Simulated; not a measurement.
# The (100) face of TaRu (slab Ta3Ru4): surface electronic structure, part 3 of 3

Aim: the bands that angle-resolved photoemission would see on the (100) face of TaRu (slab Ta3Ru4), and the vacuum level. Spin–orbit coupling is left out of the bands unless a step names it.

DFT, LDA, plane-wave PAW, default files, scalar-relativistic.

So far, work function, upper face (eV): step 3 (relaxation) 4.39.

**4. Bands by layer (continued)**

Regions along c: top from 13.4 to 19.7 Å, middle from 9.9 to 12.2 Å.

States with weight above 0.08 nearest the zero at X of the zone, within the window kept, -7.9 to 1.5 eV (levels that the program groups as degenerate share a row):

```csv
E (eV),"weight, total","weight, top","weight, middle"
-2.14,1.00,0.35,0.05
-1.13,1.00,0.12,0.31
-0.98,1.00,0.32,0.26
-0.80,1.00,0.19,0.22
-0.35,1.00,0.32,0.26
0.38,1.00,0.23,0.14
0.76,1.00,0.08,0.49
0.95,1.00,0.34,0.04
1.18,1.00,0.23,0.28
1.32,1.00,0.18,0.10
```

States with weight above 0.08 nearest the zero at Γ of the zone, within the window kept, -7.9 to 1.5 eV (levels that the program groups as degenerate share a row):

```csv
E (eV),"weight, total","weight, top","weight, middle"
-0.99,1.00,0.12,0.09
-0.77,1.00,0.46,0.03
-0.72,1.00,0.43,0.06
-0.62,1.00,0.41,0.12
-0.56,1.00,0.49,0.00
-0.47,1.00,0.22,0.38
-0.14,1.00,0.20,0.40
0.85,1.00,0.23,0.27
0.93,1.00,0.20,0.42
0.96,1.00,0.38,0.08
```

States with weight above 0.08 nearest the zero at Y of the zone, within the window kept, -7.9 to 1.5 eV (levels that the program groups as degenerate share a row):

```csv
E (eV),"weight, total","weight, top","weight, middle"
-1.28,1.00,0.09,0.34
-0.94,1.00,0.35,0.20
-0.71,1.00,0.06,0.18
-0.42,1.00,0.20,0.20
-0.14,1.00,0.34,0.22
-0.12,1.00,0.12,0.21
0.08,1.00,0.34,0.05
0.26,1.00,0.13,0.46
0.54,1.00,0.42,0.03
0.97,1.00,0.39,0.07
```

States with weight above 0.08 nearest the zero at S of the zone, within the window kept, -7.9 to 1.5 eV (levels that the program groups as degenerate share a row):

```csv
E (eV),"weight, total","weight, top","weight, middle"
-0.98,1.00,0.30,0.10
-0.92,1.00,0.23,0.27
-0.91,1.00,0.39,0.04
-0.36,1.00,0.21,0.10
-0.22,1.00,0.12,0.10
0.53,1.00,0.28,0.11
0.60,1.00,0.49,0.00
0.64,1.00,0.32,0.07
0.65,1.00,0.06,0.27
1.07,1.00,0.39,0.10
```

The largest force component on a free atom is 0.004 eV/Å, so the atoms are at rest for these settings too. The work function differs by 0.03 eV from that of the relaxation's coarser mesh, a measure of the mesh error. At the Fermi level the DOS is 4.89 states/eV a cell, and on the broadened curves Ru 4d holds 50 % of the total there.

**5. Maps in the surface zone**

Analysers record intensity over the zone at fixed energy, so the same weights are taken on a square grid of wave vectors.

File input.yaml:

```yaml
crystal:
  lattice:
    - [3.053, 0.0, 0.0]
    - [0.0, 3.389, 0.0]
    - [0.0, 0.0, 22.159]
  atoms:
    - { symbol: Ru, position: [1.0, 1.0, 0.6934329541] }
    - { symbol: Ta, position: [0.5, 0.5, 0.6415590905] }
    - { symbol: Ru, position: [1.0, 1.0, 0.568888488] }
    - { symbol: Ta, position: [0.5, 0.5, 0.5] }
    - { symbol: Ru, position: [1.0, 1.0, 0.431111512] }
    - { symbol: Ta, position: [0.5, 0.5, 0.3584409095] }
    - { symbol: Ru, position: [1.0, 1.0, 0.3065670459] }
kpoints:
  mp_grid: { grid: [12, 12, 1] }
scf:
  occupations: { method: fermi_dirac, width: 0.05 }
  n_extra_bands: 8
hamiltonian:
  xc: lda
  pseudopotentials: { kind: paw }
output:
  forces: true
  write_potential: true
  volumetric_format: []
  eigenstates:
    kpoints:
      - [0.3799915, 0.3117561, 0.0]
      - [0.4316589, 0.3117561, 0.0]
      - [0.4833263, 0.3117561, 0.0]
      - [-0.4650063, 0.3117561, 0.0]
      - [-0.413339, 0.3117561, 0.0]
      - [-0.3616716, 0.3117561, 0.0]
      # [... 161 more points ...]
      - [-0.0516674, 0.0, 0.0]
      - [0.0, 0.0, 0.0]
    e_range: [-3.0, 1.5]
    unfold:
      supercell_matrix: [[1, 0, 0], [0, 1, 0], [0, 0, 1]]
      layers:
        axis: 3
        edges: [0.112821, 0.396667, 0.448334, 0.551666, 0.603333, 0.887179]
```

The run is started by

```
dft run input.yaml --threads 4 --pin off --max-ram 8192MiB --backend cpu --events-out ev --progress --plain --runs-dir out
```

Numbers of over 12 decimals in the logs are rounded to 6 here.

The program printed:

```text
[...]
Crystal: 7 atoms, lattice volume = 229.271 Å³
Basis set: ecut = 420 eV, 4487 PW (Γ)
Bands: 60, of which v1, the nominal top of the filled ones, is band 52 counted from 1 (51 counted from 0)
Symmetry: 8 space group operations
[...]
k-points: 49 of 144
[...]
SCF iter   1: F=—  HF=-52079.552818 eV  |F-HF|=—  |Δ(HF+E_count)|=         —  Δρ=9.59e-3  dr2=3.33e-1  ethr=1.77e-3  ⟨swp⟩=8.8  Hψ=13656  notcnv=0
[...]
SCF iter   9: F=-52079.511635 eV  HF=-52079.511635 eV  |F-HF|=4.80e-10  |Δ(HF+E_count)|=   1.33e-7  Δρ=1.96e-6  dr2=1.11e-8  ethr=9.71e-11  ⟨swp⟩=14.4  Hψ=24586  notcnv=0
SCF 1 converged in 9 iterations: F = -52079.511635 eV  dr2 = 1.11e-8
[...]
SCF converged after 9 iterations
Free energy (F): -52079.511635 eV
[...]
Internal energy: -52079.471519 eV  (E = F + TS)
E sigma→0 (E₀):  -52079.491577 eV
Entropy (-TS):   -0.040116 eV (-5.731 meV/atom)
Fermi energy:    7.810123 eV
[...]
--- Forces (eV/Å), atoms counted from 1 ---
  atom   1  Ru    -0.00000000     0.00000000     0.00046224
  atom   2  Ta     0.00000000    -0.00000000    -0.00434031
  atom   3  Ru     0.00000000    -0.00000000    -0.63084104
  atom   4  Ta     0.00000000    -0.00000000     0.00000000
  atom   5  Ru    -0.00000000     0.00000000     0.63084104
  atom   6  Ta    -0.00000000     0.00000000     0.00434031
  atom   7  Ru     0.00000000    -0.00000000    -0.00046224
  max |Σ_I F_I| component: 2.82e-17 eV/Å
--- Band table (eV; the first three rows and the last of 49) ---
  k-point 0: bands = [... 48 lower, 6.8189, 7.0442, 7.0871, 7.1927, 7.2506, 7.3380, 7.6652, 8.6650, ... 4 higher]
  k-point 1: bands = [... 48 lower, 6.5050, 7.0626, 7.0806, 7.3837, 7.4184, 7.4727, 7.7800, 8.5339, ... 4 higher]
  k-point 2: bands = [... 48 lower, 6.4653, 7.0493, 7.0866, 7.6628, 7.8783, 7.9405, 7.9855, 8.3417, ... 4 higher]
  k-point 48: bands = [... 48 lower, 6.9035, 7.4489, 7.5931, 8.3412, 8.4138, 8.4493, 8.4585, 8.8784, ... 4 higher]
```

Wall time 32 s (4 threads of Arm Neoverse V2, shared host); peak memory 1.3 GiB; 2.1 min of CPU time.

A(k, E = +0.00 eV), top over kx and ky. Zero: Fermi level; centre [0, 0, 0]; axes [1, 0, 0], [0, 1, 0].

Values in eV⁻¹, 12 rows by 16 columns, each cell a mean:
```
0.72 0.88 0.88 0.49 0.65 0.60 0.47 0.54 0.54 0.47 0.60 0.65 0.49 0.88 0.88 0.72
1.04 1.00 1.04 0.91 1.21 1.22 1.15 0.91 0.91 1.15 1.22 1.21 0.91 1.04 1.00 1.04
0.98 0.98 0.97 0.76 1.11 1.12 0.79 0.68 0.68 0.79 1.12 1.11 0.76 0.97 0.98 0.98
0.55 0.93 0.94 0.39 0.53 0.54 0.45 0.54 0.54 0.45 0.54 0.53 0.39 0.94 0.93 0.55
0.35 0.82 0.69 0.25 0.30 0.52 0.92 1.18 1.18 0.92 0.52 0.30 0.25 0.69 0.82 0.35
0.37 0.45 0.41 0.23 0.20 0.55 1.39 0.99 0.99 1.39 0.55 0.20 0.23 0.41 0.45 0.37
0.37 0.45 0.41 0.23 0.20 0.55 1.39 0.99 0.99 1.39 0.55 0.20 0.23 0.41 0.45 0.37
0.35 0.82 0.69 0.25 0.30 0.52 0.92 1.18 1.18 0.92 0.52 0.30 0.25 0.69 0.82 0.35
0.55 0.93 0.94 0.39 0.53 0.54 0.45 0.54 0.54 0.45 0.54 0.53 0.39 0.94 0.93 0.55
0.98 0.98 0.97 0.76 1.11 1.12 0.79 0.68 0.68 0.79 1.12 1.11 0.76 0.97 0.98 0.98
1.04 1.00 1.04 0.91 1.21 1.22 1.15 0.91 0.91 1.15 1.22 1.21 0.91 1.04 1.00 1.04
0.72 0.88 0.88 0.49 0.65 0.60 0.47 0.54 0.54 0.47 0.60 0.65 0.49 0.88 0.88 0.72
```
Columns: kx (Å⁻¹) from -1.28 to 1.28; rows upwards: ky (Å⁻¹) from -1.28 to 1.28.

A(k, E = -0.50 eV), top over kx and ky. Zero: Fermi level; centre [0, 0, 0]; axes [1, 0, 0], [0, 1, 0].

Values in eV⁻¹, 12 rows by 16 columns, each cell a mean:
```
0.70 0.38 0.67 0.54 0.28 0.28 0.35 0.54 0.54 0.35 0.28 0.28 0.54 0.67 0.38 0.70
1.06 0.58 0.73 0.87 1.11 1.04 0.67 0.76 0.76 0.67 1.04 1.11 0.87 0.73 0.58 1.06
0.91 0.45 0.63 0.69 0.58 0.54 0.49 0.68 0.68 0.49 0.54 0.58 0.69 0.63 0.45 0.91
0.66 0.46 0.79 0.53 0.25 0.27 0.35 0.51 0.51 0.35 0.27 0.25 0.53 0.79 0.46 0.66
0.60 0.52 0.73 0.43 0.21 0.27 0.41 0.71 0.71 0.41 0.27 0.21 0.43 0.73 0.52 0.60
0.67 0.53 0.65 0.42 0.18 0.25 0.50 1.59 1.59 0.50 0.25 0.18 0.42 0.65 0.53 0.67
0.67 0.53 0.65 0.42 0.18 0.25 0.50 1.59 1.59 0.50 0.25 0.18 0.42 0.65 0.53 0.67
0.60 0.52 0.73 0.43 0.21 0.27 0.41 0.71 0.71 0.41 0.27 0.21 0.43 0.73 0.52 0.60
0.66 0.46 0.79 0.53 0.25 0.27 0.35 0.51 0.51 0.35 0.27 0.25 0.53 0.79 0.46 0.66
0.91 0.45 0.63 0.69 0.58 0.54 0.49 0.68 0.68 0.49 0.54 0.58 0.69 0.63 0.45 0.91
1.06 0.58 0.73 0.87 1.11 1.04 0.67 0.76 0.76 0.67 1.04 1.11 0.87 0.73 0.58 1.06
0.70 0.38 0.67 0.54 0.28 0.28 0.35 0.54 0.54 0.35 0.28 0.28 0.54 0.67 0.38 0.70
```
Columns: kx (Å⁻¹) from -1.28 to 1.28; rows upwards: ky (Å⁻¹) from -1.28 to 1.28.

Levels are drawn here with a half width of 0.2 eV, so heights of A(k,E) don't compare between steps with other widths.

In the map at +0.00 eV the intensity peaks 0.30 Å⁻¹ from the map's centre (the map runs past the first zone), and 62 % of the points pass 30 % of that peak; the grid step of 0.11 Å⁻¹ is coarse against sharp contours.

**6. Summary of results**

| Item | Value |
| --- | --- |
| work function | 4.36 eV |
| states held at the top | 0.54 eV at Y (42 % on each face); -0.56 eV at Γ (49 % on each face); 0.60 eV at S (49 % on each face); -0.72 eV at Γ (43 % on each face) |
| Ru 4d centre of the filled part above −10 eV, from the plotted curve, layer 3 | -3.10 eV |
| Ru 4d centre of the filled part above −10 eV, from the plotted curve, layer 1 | -2.52 eV |
| Ta 5d centre of the filled part above −10 eV, from the plotted curve, middle | -3.24 eV |

What this shows: The Fermi level of the (100) face of TaRu (slab Ta3Ru4) lies 4.36 eV below the vacuum. 13 levels of weight over 0.3 between −3.0 and 1.5 eV at the labelled points keep to the outer layers (over 36 % in the top region, under 6 % in the middle), as surface states do (in so thin a slab a quantum-well level with a node in the middle can look the same); of these the nearest to the zero is at 0.54 eV (Y), an empty state that only inverse or two-photon photoemission would see. At 21.2 eV the valence spectrum has its highest listed peaks within 9.65 eV at 1.6 eV (Ru 4d) and 3.2 eV (Ru 4d). At 1486.7 eV the valence spectrum has its highest listed peaks within 9.65 eV at 1.6 eV (Ru 4d) and 3.2 eV (Ru 4d). The shell named is the one with most of the intensity, cross sections included, not always the one with most states there. In the main run, from 1486.7 eV towards hard X-rays the Ta 6s share grows by 8 points, as its cross section falls more slowly with photon energy than those of the shells it gains on. Small or evenly spaced maxima in the DOS and spectra can be ripples of the k-mesh or the slab's few quantum-well levels. Spin–orbit coupling is left out, which matters for the heavy atoms here. The slab's own atoms span 8.6 Å, so bulk bands appear as a few quantum-well levels, and states of the two faces can mix.

[Logs are printed without paths, hosts, clocks, repeated set-up lines and the standing remarks that a program may print on its own settings, such as how far it seeks lower states.]

[Hosts, paths, dates, database ids (printed as entryN), source tags and the programs' standing remarks are cut or masked in the printed files.]

[Maps of the electrostatic potential energy from the program leave out the sawtooth potential of an applied field or a dipole correction, so their vacuum need not be flat; work functions include it.]
